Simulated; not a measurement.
# MoSeS (model structure): what the settings do to the optical spectrum, part 2 of 2

Settings are changed, step by step, from a base run on MoSeS (model structure). The cell was made here by substitution or stacking, whether or not such a phase is known.

DFT, PBE, plane-wave PAW, default files, scalar-relativistic, independent-particle optical response without local fields.

So far. Step 4 (Biaxial strain, x -4.0 %, y -4.0 %): The static polarisability goes from 7.98 to 7.57 Å, the least direct gap goes from 1.57 to 1.97 eV, the onset goes from 1.57 to 1.97 eV and the strongest peak goes from 2.92 to 3.34 eV, at about the same cost. Step 5 (Spin-orbit coupling): The static polarisability goes from 7.98 to 7.99 Å, the least direct gap goes from 1.57 to 1.47 eV, the onset goes from 1.57 to 1.47 eV and the strongest peak goes from 2.92 to 2.91 eV, at 7.2 times the base run's time.

### 7. Functional LDA

Another local or semilocal functional on the same cell shows how much of the result is the choice of functional.

This step: DFT, LDA, plane-wave PAW, default files, scalar-relativistic, independent-particle optical response without local fields.

input.yaml reads:

```yaml
crystal:
  lattice:
    - [3.2512154786, 0.0, 0.0]
    - [1.6256077393, 2.8156351977, 0.0]
    - [0.0, 0.0, 30.1908472798]
  atoms:
    - { symbol: Mo, position: [0.6666666667, 0.6666666667, 0.3141024218] }
    - { symbol: Se, position: [0.0, 0.0, 0.3705413678] }
    - { symbol: S, position: [0.0, 0.0, 0.2634883965] }
  periodic: [true, true, false]
kpoints:
  mp_grid: { grid: [9, 9, 1] }
scf:
  occupations: { method: fixed }
hamiltonian:
  xc: lda
  pseudopotentials: { kind: paw }
output:
  optics:
    e_range: [0, 20]
    de: 0.05
    sigma: 0.15
    nscf_kmesh: { grid: [18, 18, 1] }
    bands: { spectra_wanted_up_to: 20 }
```

On the command line:

```bash
dft run input.yaml --threads 4 --pin off --max-ram 8192MiB --backend cpu --events-out ev --progress --plain --runs-dir out
```

Numbers of over 12 decimals in the logs are rounded to 6 here.

Log:

```text
[...]
Crystal: 3 atoms, lattice volume = 276.374 Å³
Basis set: ecut = 420 eV, 5489 PW (Γ)
Bands: 22, of which v1, the nominal top of the filled ones, is band 18 counted from 1 (17 counted from 0)
[...]
k-points: 12 of 81 (time reversal used)
[...]
SCF 1 converged in 14 iterations: F = -11098.017198 eV  dr2 = 3.74e-12
[...]
SCF converged after 14 iterations
Free energy (F): -11098.017198 eV
[...]
Fermi energy:    -5.895550 eV
[...]
(head of the table of spectra)
# eps_inf(xx yy zz) = 4.376786 4.376786 2.670431
# eps_inf_bands = all
# eps_inf_summed_bands(xx yy zz) = 4.368270 4.368270 2.662428
# eps_inf_completed(xx yy zz) = 4.376786 4.376786 2.670431
# k_sum = mesh_cells
# eps2_relative_error = 0.0004
# eps_inf_relative_error = 0.0039
# f_sum_n_eff(xx yy zz) = 22.094963 22.094963 22.187778 of n_electrons = 36.000000
# f_sum_n_eff_momentum_only(xx yy zz) = 21.559670 21.559670 21.591737
# n_bands = 98
# n_bands_set_by = photon_energy
# valid_up_to_ev = 27.607268
# evaluated_top_ev = 92.700000
# all_electron_strengths = true
# band_completion = completed
# lanczos_steps = 5
# wanted_up_to_ev = 20.000000
# change_inside_cells = 0.0004 (estimated)
```

Elapsed: 85 s, on 4 threads of Arm Neoverse V2, shared host; peak memory 1.5 GiB; 5.6 min of CPU time.

This step gave:

| Property | Result |
| --- | --- |
| static polarisability along x | 8.113 Å |
| onset (0.5 % absorbance, or the direct gap if higher) | 1.566 eV |
| strongest absorbance peak | 2.909 eV |
| peak absorbance | 24.30 % |
| least direct gap on the mesh | 1.566 eV |
| bands summed | 98 |
| spectra valid up to | 27.61 eV |
| program's estimate of the k-sum error in Im epsilon | 0.04 % |
| electrons in the f-sum | 22.09 |

The absorbance of the free sheet has structure finer than the step of the table below, so its rows give means over 0.5 eV, whole bins alone (the curve runs from 0 to 20 eV). Peaks (eV: height): base run 2.90: 23.4, 3.55: 18.1, 4.85: 16.8, 5.85: 15.2, 10.10: 16.5; functional LDA 2.90: 24.3, 3.50: 18.0, 4.80: 16.9, 5.80: 15.3, 10.10: 16.5.

The runs together. Absorbance of the free sheet against photon energy; means over each step:

```csv
photon energy (eV),base run (%),functional LDA (%)
1.0,4.0e-4,4.1e-4
1.5,1.73,1.73
2.0,5.83,6.04
2.5,16.2,16.5
3.0,19.4,20.0
3.5,16.6,16.7
4.0,17.0,17.0
4.5,14.1,14.4
5.0,14.9,14.5
5.5,13.9,14.2
6.0,14.6,14.5
6.5,10.2,10.1
7.0,7.59,7.46
7.5,6.16,6.11
8.0,4.87,5.35
8.5,7.57,8.31
9.0,8.58,8.63
9.5,10.7,11.2
10.0,15.5,15.6
10.5,15.4,15.1
11.0,14.2,13.5
11.5,12.4,12.0
12.0,10.6,10.2
12.5,10.6,10.4
13.0,10.4,10.2
13.5,8.34,7.99
14.0,8.46,8.22
14.5,7.59,7.54
15.0,7.49,7.33
15.5,6.05,5.95
16.0,5.44,5.39
16.5,4.76,4.52
17.0,4.19,4.16
17.5,3.76,3.72
18.0,2.85,2.79
18.5,2.46,2.45
19.0,2.40,2.36
19.5,2.17,2.15
```

The static polarisability goes from 7.98 to 8.11 Å, the least direct gap stays at 1.57 eV, the onset stays at 1.57 eV and the strongest peak goes from 2.92 to 2.91 eV, at about the same cost.

### 8. Coarser mesh, 9×9×1

A change of the response mesh tests the sum over the zone.

This step: DFT, PBE, plane-wave PAW, default files, scalar-relativistic, independent-particle optical response without local fields.

input.yaml, as its differences from that of step 7:

```diff
@@ -15,3 +15,3 @@
 hamiltonian:
-  xc: lda
+  xc: pbe
   pseudopotentials: { kind: paw }
@@ -22,3 +22,3 @@
     sigma: 0.15
-    nscf_kmesh: { grid: [18, 18, 1] }
+    nscf_kmesh: { grid: [9, 9, 1] }
     bands: { spectra_wanted_up_to: 20 }
```

Log:

```text
[...]
Crystal: 3 atoms, lattice volume = 276.374 Å³
Basis set: ecut = 420 eV, 5489 PW (Γ)
Bands: 22, of which v1, the nominal top of the filled ones, is band 18 counted from 1 (17 counted from 0)
[...]
k-points: 12 of 81 (time reversal used)
[...]
SCF 1 converged in 12 iterations: F = -11329.494258 eV  dr2 = 4.29e-12
[...]
SCF converged after 12 iterations
Free energy (F): -11329.494258 eV
[...]
Fermi energy:    -5.644374 eV
[...]
(head of the table of spectra)
# eps_inf(xx yy zz) = 4.320024 4.320024 2.651921
# eps_inf_bands = all
# eps_inf_summed_bands(xx yy zz) = 4.311569 4.311569 2.643942
# eps_inf_completed(xx yy zz) = 4.320024 4.320024 2.651921
# k_sum = mesh_cells
# eps2_relative_error = 0.0005
# eps_inf_relative_error = 0.0039
# f_sum_n_eff(xx yy zz) = 22.113985 22.113985 22.207992 of n_electrons = 36.000000
# f_sum_n_eff_momentum_only(xx yy zz) = 21.494579 21.494579 21.525724
# n_bands = 99
# n_bands_set_by = photon_energy
# valid_up_to_ev = 27.513872
# evaluated_top_ev = 93.200000
# all_electron_strengths = true
# band_completion = completed
# lanczos_steps = 5
# wanted_up_to_ev = 20.000000
# change_inside_cells = 0.0008 (estimated)
```

Elapsed: 41 s, on 4 threads; peak memory 1.2 GiB.

Read-outs, printed or worked out from the files:

```
static polarisability along x                         : 7.976 Å
onset (0.5 % absorbance, or the direct gap if higher) : 1.567 eV
strongest absorbance peak                             : 2.922 eV
peak absorbance                                       : 23.52 %
least direct gap on the mesh                          : 1.567 eV
bands summed                                          : 99
spectra valid up to                                   : 27.51 eV
program's estimate of the k-sum error in Im epsilon   : 0.05 %
electrons in the f-sum                                : 22.11
```

The absorbance of the free sheet has structure finer than the step of the table below, so its rows give means over 0.5 eV, whole bins alone (the curve runs from 0 to 20 eV). Peaks (eV: height): base run 2.90: 23.4, 3.55: 18.1, 4.85: 16.8, 5.85: 15.2, 10.10: 16.5; coarser mesh, 9×9×1 2.90: 23.4, 3.55: 18.1, 4.85: 16.8, 5.85: 15.2, 10.10: 16.5.

The runs together. The absorbance of the free sheet by photon energy; means over each step:

```
photon energy (eV)  base run (%)  coarser mesh, 9×9×1 (%)
               1.0        4.0e-4                   4.0e-4
               1.5          1.73                     1.73
               2.0          5.83                     5.83
               2.5          16.2                     16.2
               3.0          19.4                     19.4
               3.5          16.6                     16.6
               4.0          17.0                     17.0
               4.5          14.1                     14.1
               5.0          14.9                     14.9
               5.5          13.9                     13.9
               6.0          14.6                     14.6
               6.5          10.2                     10.2
               7.0          7.59                     7.59
               7.5          6.16                     6.16
               8.0          4.87                     4.87
               8.5          7.57                     7.57
               9.0          8.58                     8.58
               9.5          10.7                     10.7
              10.0          15.5                     15.5
              10.5          15.4                     15.4
              11.0          14.2                     14.2
              11.5          12.4                     12.4
              12.0          10.6                     10.6
              12.5          10.6                     10.6
              13.0          10.4                     10.4
              13.5          8.34                     8.33
              14.0          8.46                     8.46
              14.5          7.59                     7.59
              15.0          7.49                     7.49
              15.5          6.05                     6.05
              16.0          5.44                     5.44
              16.5          4.76                     4.76
              17.0          4.19                     4.19
              17.5          3.76                     3.76
              18.0          2.85                     2.85
              18.5          2.46                     2.45
              19.0          2.40                     2.40
              19.5          2.17                     2.17
```

The static polarisability stays at 7.98 Å, the least direct gap stays at 1.57 eV, the onset stays at 1.57 eV and the strongest peak stays at 2.92 eV, in 48 % of the base run's time.

### 9. Cost and result

Missteps, static runs and runs along another axis are left out of this table.

Times are for 4 threads of Arm Neoverse V2, shared host. The series side by side:

```csv
no.,run,"onset (0.5 % absorbance, or the direct gap if higher) (eV)",static polarisability along x (Å),strongest absorbance peak (eV),time,memory (GiB)
1,spectrum,1.567,7.976,2.922,86 s,1.5
2,"biaxial strain, x -4.0 %, y -4.0 %",1.975,7.571,3.336,75 s,1.5
3,spin-orbit coupling,1.472,7.995,2.912,10 min,3.6
4,functional LDA,1.566,8.113,2.909,85 s,1.5
5,"coarser mesh, 9×9×1",1.567,7.976,2.922,41 s,1.2
```

### 10. What came out

```yaml
static_polarisability_along_x: 7.98 Å
onset_0p5_absorbance_or_the_direct_gap_if_higher: 1.57 eV
strongest_absorbance_peak: 2.92 eV
peak_absorbance: 23.5 %
```

In words: The static polarisability, missteps apart, moves most in “biaxial strain, x -4.0 %, y -4.0 %” (-5 %) and “functional LDA” (+2 %). It changes by under 1 % in “spin-orbit coupling” and “coarser mesh, 9×9×1”. Lines 0.15 eV wide carry a tail of absorption under the direct gap, past the threshold already at 1.43 eV. Across the runs of step 9 the onset (0.5 % absorbance, or the direct gap if higher) runs from 1.47 eV (spin-orbit coupling) to 1.97 eV (biaxial strain, x -4.0 %, y -4.0 %), while the wall time spans a factor of 15. Excitons and phonon-assisted transitions are missing, and so are local fields; PBE gaps are as a rule too small, which pulls the onset down and the polarisability up. In the base run ε includes the program's bounded estimate of what the bands above those summed add. In the base run the cell is 30.2 Å high, and the in-plane polarisability is (ε − 1) times that height over 4π; a run in another cell uses its own height.

[Logs are printed without paths, hosts, clocks, repeated set-up lines and the standing remarks that a program may print on its own settings, such as how far it seeks lower states.]

[Hosts, paths, dates, database ids (printed as entryN), source tags and the programs' standing remarks are cut or masked in the printed files.]
